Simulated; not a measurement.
# Bands by layer and vacuum level of monolayer MgCl2

Wanted: the bands by layer, the work function or ionisation potential, and valence spectra of monolayer MgCl2.

Method: DFT, PBEsol, plane-wave PAW, default files, scalar-relativistic.

## (1) Set-up

The cell holds 3 atoms: 2 Cl and 1 Mg. Its edges and angles: a = 3.933 Å, b = 3.933 Å, c = 17.662 Å, α = 90.0°, β = 90.0°, γ = 90.0°. It derives from MgCl2. How the cell was made: sheets cut from a layered crystal; 1 sheet; fields of 0 to 0.4 V/Å follow. Regions: L1, 1 atom (1 Cl); L2, 1 atom (1 Mg); L3, 1 atom (1 Cl). Vacuum lies along c.

## (2) Relaxation

The cut or typed positions aren't at rest, and spectra shift with geometry, so the relaxation comes first. A dispersion term is on.

input.yaml reads:

```yaml
crystal:
  lattice:
    - [3.933483, 0.0, 0.0]
    - [0.0, 3.933483, 0.0]
    - [0.0, 0.0, 17.6619429046]
  atoms:
    - { symbol: Cl, position: [0.0, 0.5, 0.575358156] }
    - { symbol: Mg, position: [0.5, 0.5, 0.5] }
    - { symbol: Cl, position: [0.5, 0.0, 0.424641844] }
kpoints:
  mp_grid: { grid: [6, 6, 1] }
scf:
  occupations: { method: fermi_dirac, width: 0.02 }
  n_extra_bands: 8
hamiltonian:
  xc: pbesol
  pseudopotentials: { kind: paw }
  dispersion: d3bj
output:
  forces: true
  write_potential: true
  volumetric_format: []
relax:
  f_tol: 0.03
  max_steps: 45
```

Command:

```
$ dft run input.yaml --threads 4 --pin off --max-ram 11264MiB --backend cpu --events-out ev --progress --plain --runs-dir out
```

Numbers of over 12 decimals in the logs are rounded to 6 here.

Log:

```text
scf.n_extra_bands = 8 over 12 filled bands (N_el = 24.0): the run solves 20 bands
Engine: dft, aarch64-unknown-linux-gnu
Pseudopotentials: kind: paw
Pseudopotential: Cl, paw, valence charge 7, recommended cutoff 420 eV (normal), Cl.paw
Pseudopotential: Mg, paw, valence charge 10, recommended cutoff 420 eV (normal), Mg.paw
Functional definition: PBEsol
  exchange = pbesol_x
  correlation = pbesol_c
Crystal: 3 atoms, lattice volume = 273.271 Å³
Basis set: ecut = 420 eV, 5379 PW (Γ), exchange–correlation on 54×54×240 points (8 copies of the dense FFT grid, shifted against one another)
Bands: 20, of which v1, the nominal top of the filled ones, is band 12 counted from 1 (11 counted from 0)
Symmetry: 8 space group operations
Space group: P-4m2 (ITA 115), of the structure as read, at distance tolerance 6.5e-5 Å
k-points: 10 of 36
Non-local potential: Cl, projectors of the file, l = 0: 2, l = 1: 2, l = 2: 2
Non-local potential: Mg, projectors of the file, l = 0: 3, l = 1: 2, l = 2: 1
PAW form: soft (Blöchl's): semilocal exchange-correlation on the pseudo side does not see the compensation charge
PAW frozen core: Cl, regenerated for the run's functional, and the local potential with it (the file was generated under x = pbe(κ = 0.804, μ = 0.219515), c = pbe(β = 0.066725))
PAW frozen core: Mg, regenerated for the run's functional, and the local potential with it (the file was generated under x = pbe(κ = 0.804, μ = 0.219515), c = pbe(β = 0.066725))
PAW one-centre angular grid: Cl, 110 points (default); XC on 64 Gauss nodes
PAW one-centre angular grid: Mg, 110 points (default); XC on 64 Gauss nodes
Initial density: superposition of atomic densities (neutral atoms: chi_scale 0, normalization atom), corrected by the library's trained network
Initial wavefunctions: pseudopotential atomic-orbital guess
Functional: x = pbesol(κ = 0.804, μ = 0.123457), c = pbesol(β = 0.046)
SCF iter   1: F=—  HF=-4039.144046 eV  |F-HF|=—  |Δ(HF+E_count)|=         —  Δρ=1.47e-3  dr2=8.40e-3  ethr=1.77e-3  ⟨swp⟩=8.2  Hψ=1288  notcnv=0  defer=2
preconditioner: auto → Resta (q_TF=auto, 1.819 Å⁻¹)  ε∞=1.5  [insulator: Δε(μ)=5.160 eV  Ē_g=12.967 eV  σ=0.020 eV  W_gap=1.00  n_scr=30 (ndim 8)  ℏωp=9.0 eV  f_vac=0.676  D(μ)=0.00/eV (n_scr^D=0)  ε∞_Penn≈1.5  vacuum switching on, ρ_ref=1.2e-2 e/Å³]
SCF iter   2: F=—  HF=-4039.143607 eV  |F-HF|=—  |Δ(HF+E_count)|=   4.39e-4  Δρ=5.08e-4  dr2=8.19e-4  ethr=3.50e-5  ⟨swp⟩=2.8  Hψ=411  notcnv=0  defer=31
SCF iter   3: F=—  HF=-4039.144289 eV  |F-HF|=—  |Δ(HF+E_count)|=   6.82e-4  Δρ=1.73e-4  dr2=8.33e-5  ethr=3.41e-6  ⟨swp⟩=3.1  Hψ=316  notcnv=0  defer=31
SCF iter   4: F=—  HF=-4039.144432 eV  |F-HF|=—  |Δ(HF+E_count)|=   1.43e-4  Δρ=5.63e-5  dr2=1.14e-5  ethr=9.38e-8  ⟨swp⟩=9.0  Hψ=1421  notcnv=0
iter 5 did not close the SCF: its close was put off for the readings that it lacked (scf_convergence_deferred on its scf_iter line)
SCF iter   5: F=-4039.144466 eV  HF=-4039.144466 eV  |F-HF|=3.52e-7  |Δ(HF+E_count)|=   3.34e-5  Δρ=8.85e-6  dr2=2.43e-7  ethr=4.76e-8  ⟨swp⟩=2.6  Hψ=288  notcnv=0  defer=31
SCF iter   6: F=-4039.144466 eV  HF=-4039.144466 eV  |F-HF|=2.43e-8  |Δ(HF+E_count)|=   4.21e-7  Δρ=2.36e-6  dr2=1.09e-8  ethr=1.01e-9  ⟨swp⟩=7.0  Hψ=1118  notcnv=0
SCF 1 converged in 6 iterations: F = -4039.144466 eV  dr2 = 1.09e-8
  greatest PAW one-centre occupation: 1.000 electrons in one spin orbital (limit 2), on the Mg atom at site 1 (counted from 0), in its partial waves of l = 0
relax step   1: F+E_penalty+E_count = -4039.14446635 eV  Δ(F+E_penalty+E_count) = +0.000e0 eV  max|allowed force component| = 1.305e-1 eV/Å  Δτ_max = 0.0000 Å  (6 SCF iters, dr2 threshold 2.25e-5 eV, accepted)
Initial density: handed on by an earlier stage of this run
Initial wavefunctions: those handed on with the density
iter 1 solved again at ethr=3.66e-6 eV; its pass at ethr=3.10e-3 eV (dr2=8.78e-4 eV) is discarded
SCF iter   1: F=—  HF=-4039.147762 eV  |F-HF|=—  |Δ(HF+E_count)|=         —  Δρ=3.91e-4  dr2=9.71e-4  ethr=3.66e-6  ⟨swp⟩=2.4  Hψ=763  notcnv=0  defer=31
preconditioner: auto → Resta (q_TF=auto, 1.819 Å⁻¹)  ε∞=1.5  [insulator: Δε(μ)=5.242 eV  Ē_g=13.015 eV  σ=0.020 eV  W_gap=1.00  n_scr=30 (ndim 8)  ℏωp=9.0 eV  f_vac=0.681  D(μ)=0.00/eV (n_scr^D=0)  ε∞_Penn≈1.5  vacuum switching on, ρ_ref=1.2e-2 e/Å³]
SCF iter   2: F=—  HF=-4039.147461 eV  |F-HF|=—  |Δ(HF+E_count)|=   3.01e-4  Δρ=1.78e-4  dr2=5.45e-5  ethr=3.66e-6  ⟨swp⟩=2.0  Hψ=244  notcnv=0  defer=31
SCF iter   3: F=—  HF=-4039.147451 eV  |F-HF|=—  |Δ(HF+E_count)|=   9.87e-6  Δρ=7.15e-5  dr2=9.92e-6  ethr=2.27e-7  ⟨swp⟩=2.3  Hψ=253  notcnv=0  defer=31
SCF iter   4: F=-4039.147451 eV  HF=-4039.147451 eV  |F-HF|=7.21e-8  |Δ(HF+E_count)|=   5.79e-7  Δρ=8.75e-6  dr2=1.29e-7  ethr=4.44e-9  ⟨swp⟩=8.3  Hψ=1209  notcnv=0
SCF 2 converged in 4 iterations: F = -4039.147451 eV  dr2 = 1.29e-7
relax step   2: F+E_penalty+E_count = -4039.14745063 eV  Δ(F+E_penalty+E_count) = -2.984e-3 eV  max|allowed force component| = 4.571e-2 eV/Å  Δτ_max = 0.0169 Å  (4 SCF iters, dr2 threshold 1.06e-6 eV, accepted)
SCF iter   1: F=—  HF=-4039.147900 eV  |F-HF|=—  |Δ(HF+E_count)|=         —  Δρ=2.09e-4  dr2=2.67e-4  ethr=1.15e-5  ⟨swp⟩=3.2  Hψ=518  notcnv=0  defer=31
preconditioner: auto → Resta (q_TF=auto, 1.819 Å⁻¹)  ε∞=1.5  [insulator: Δε(μ)=5.271 eV  Ē_g=13.029 eV  σ=0.020 eV  W_gap=1.00  n_scr=30 (ndim 8)  ℏωp=9.0 eV  f_vac=0.682  D(μ)=0.00/eV (n_scr^D=0)  ε∞_Penn≈1.5  vacuum switching on, ρ_ref=1.2e-2 e/Å³]
SCF iter   2: F=—  HF=-4039.147820 eV  |F-HF|=—  |Δ(HF+E_count)|=   8.05e-5  Δρ=9.52e-5  dr2=1.59e-5  ethr=1.11e-6  ⟨swp⟩=2.1  Hψ=325  notcnv=0  defer=31
SCF iter   3: F=—  HF=-4039.147866 eV  |F-HF|=—  |Δ(HF+E_count)|=   4.62e-5  Δρ=3.69e-5  dr2=2.76e-6  ethr=6.63e-8  ⟨swp⟩=2.6  Hψ=240  notcnv=0  defer=31
SCF iter   4: F=-4039.147866 eV  HF=-4039.147866 eV  |F-HF|=2.13e-8  |Δ(HF+E_count)|=   7.08e-9  Δρ=5.07e-6  dr2=4.91e-8  ethr=4.17e-10  ⟨swp⟩=7.9  Hψ=1144  notcnv=0
SCF 3 converged in 4 iterations: F = -4039.147866 eV  dr2 = 4.91e-8
relax step   3: F+E_penalty+E_count = -4039.14786622 eV  Δ(F+E_penalty+E_count) = -4.156e-4 eV  max|allowed force component| = 2.522e-4 eV/Å  Δτ_max = 0.0090 Å  (4 SCF iters, accepted)
NSCF: frozen V_eff on 10 k-points
the band table was solved once a step of the walk had ended and its energy, with any forces and stress, was formed, with the checks that follow a solve (1754 applications of the Hamiltonian). They found nothing against the state; the energy, forces and stress were not computed again (output.eigenvalues in the input reference)
WARN: The output density's exchange-correlation potential varies sharply where the density is thin. Do not read a vacuum level from v_tot or v_xc, or from such a field of the output density. On a cell that repeats whose density bears no net charge and no dipole along the vacuum's axis use v_es (v_loc + v_h of the components); under efield.dipole_correction with no amplitude use v_es + v_field, which holds any externa [...]
SCF converged after 4 iterations
Free energy (F): -4039.147866 eV
Harris-Foulkes:  -4039.147866 eV  (|F-HF|=2.13e-8)
Internal energy: -4039.147866 eV  (E = F + TS)
E sigma→0 (E₀):  -4039.147866 eV
Fermi energy:    -2.909727 eV
--- Per-component energies (eV) ---
  E_band       = -583.402250
  E_kinetic    = 397.891700
  E_local      = -8432.000746  (includes V_loc(G=0)·N_el)
  E_nonlocal   = 153.807651
  E_hartree    = 3799.020634
  E_xc         = -240.354998
  E_vxc        = -279.506527  (∫ρ·V_xc dr)
  E_paw        = -1565.047028  (= ΣΔE_a)
  E_vpaw       = -21.638859  (= ΣTr[D̂ρ^β])
  E_aug_tail   = 0.000182  (compensation charges beyond the density's cutoff)
  E_ewald      = 1847.590339
  E_disp       = -0.271327  (pairwise vdW)
  E_core_change = 0.215726  (= ΣΔE_core)
  E_smearing   = -0.000000  (= −TS)
  E_closure    = 0.000000  (closes the sum)
  Σ components = -4039.147866   (vs F -4039.147866, Δ=0.00e0)
--- Forces (eV/Å), atoms counted from 1 ---
  atom   1  Cl     0.00000000     0.00000000    -0.00025217
  atom   2  Mg     0.00000000     0.00000000     0.00000000
  atom   3  Cl     0.00000000     0.00000000     0.00025217
  max |Σ_I F_I| component: 3.64e-27 eV/Å
--- Band table (eV; the first three rows and the last of 10) ---
  k-point 0: bands = [... 8 lower, -6.8581, -6.1936, -5.6372, -5.6372, -0.2859, 0.8650, 2.3213, 2.3296, ... 4 higher]
  k-point 1: bands = [... 8 lower, -6.8208, -6.2152, -5.7925, -5.6177, 0.1948, 1.2778, 2.5292, 2.5877, ... 4 higher]
  k-point 2: bands = [... 8 lower, -6.7433, -6.3712, -5.9252, -5.5794, 0.9824, 2.1944, 3.0235, 3.2590, ... 4 higher]
  k-point 9: bands = [... 8 lower, -6.8607, -6.4678, -6.4678, -5.9845, 1.4814, 1.4814, 2.8819, 4.0697, ... 4 higher]
--- Relaxed structure (3 steps of the walk, 3 accepted, 0 SCFs on fresh bases) ---
  F+E_penalty+E_count = -4039.14786622 eV   max|allowed force component| = 2.522e-4 eV/Å
  atoms:
    - { symbol: Cl, position: [0, 0.5, 0.573891] }
    - { symbol: Mg, position: [0.5, 0.5, 0.500000] }
    - { symbol: Cl, position: [0.5, 0.0, 0.426109] }
```

The job ended after 2.9 s (4 threads of Arm Neoverse V2, shared host; peak memory 0.46 GiB; 10 s of CPU time).

The steps of the relaxation:

| step | energy less that of the first step (eV) | largest force component (eV/Å) |
| --- | --- | --- |
| 1 | 0.0000 | 0.1305 |
| 2 | -0.0030 | 0.0457 |
| 3 | -0.0034 | 0.0003 |

The run keeps the 8 symmetry operations that it works with, so distortions that break them were not tested.

The atoms that moved most (Å):

| atom | dx | dy | dz | length |
| --- | --- | --- | --- | --- |
| Cl1 | 0.000 | 0.000 | -0.026 | 0.026 |
| Cl3 | 0.000 | 0.000 | 0.026 | 0.026 |

Final coordinates:

```cif
data_structure
_symmetry_space_group_name_H-M 'P 1'
_symmetry_Int_Tables_number 1
_cell_length_a 3.9335
_cell_length_b 3.9335
_cell_length_c 17.6619
_cell_angle_alpha 90.000
_cell_angle_beta 90.000
_cell_angle_gamma 90.000
_cell_volume 273.27
loop_
_atom_site_label
_atom_site_type_symbol
_atom_site_fract_x
_atom_site_fract_y
_atom_site_fract_z
_atom_site_occupancy
Cl1 Cl 0.00000 0.50000 0.57389 1
Mg2 Mg 0.50000 0.50000 0.50000 1
Cl3 Cl 0.50000 0.00000 0.42611 1
```

Numbers from this step:

```yaml
free_energy: -4039.1479 eV
fermi_energy: -2.910 eV
symmetry_operations: 8
gap_on_the_k_mesh: 5.275 eV
ionisation_potential_upper_face: 8.046 eV
upper_vacuum_level_less_the_lowest_empty_level_kohn_sham_affinity: 2.771 eV
ionisation_potential_lower_face: 8.046 eV
```

The relaxation ends 1.1 meV an atom lower, with a largest force component of 2.5e-4 eV/Å.

(Continued in part 2 of 4.)

[Logs are printed without paths, hosts, clocks, repeated set-up lines and the standing remarks that a program may print on its own settings, such as how far it seeks lower states.]

[Hosts, paths, dates, database ids (printed as entryN), source tags and the programs' standing remarks are cut or masked in the printed files.]

[Maps of the electrostatic potential energy from the program leave out the sawtooth potential of an applied field or a dipole correction, so their vacuum need not be flat; work functions include it.]
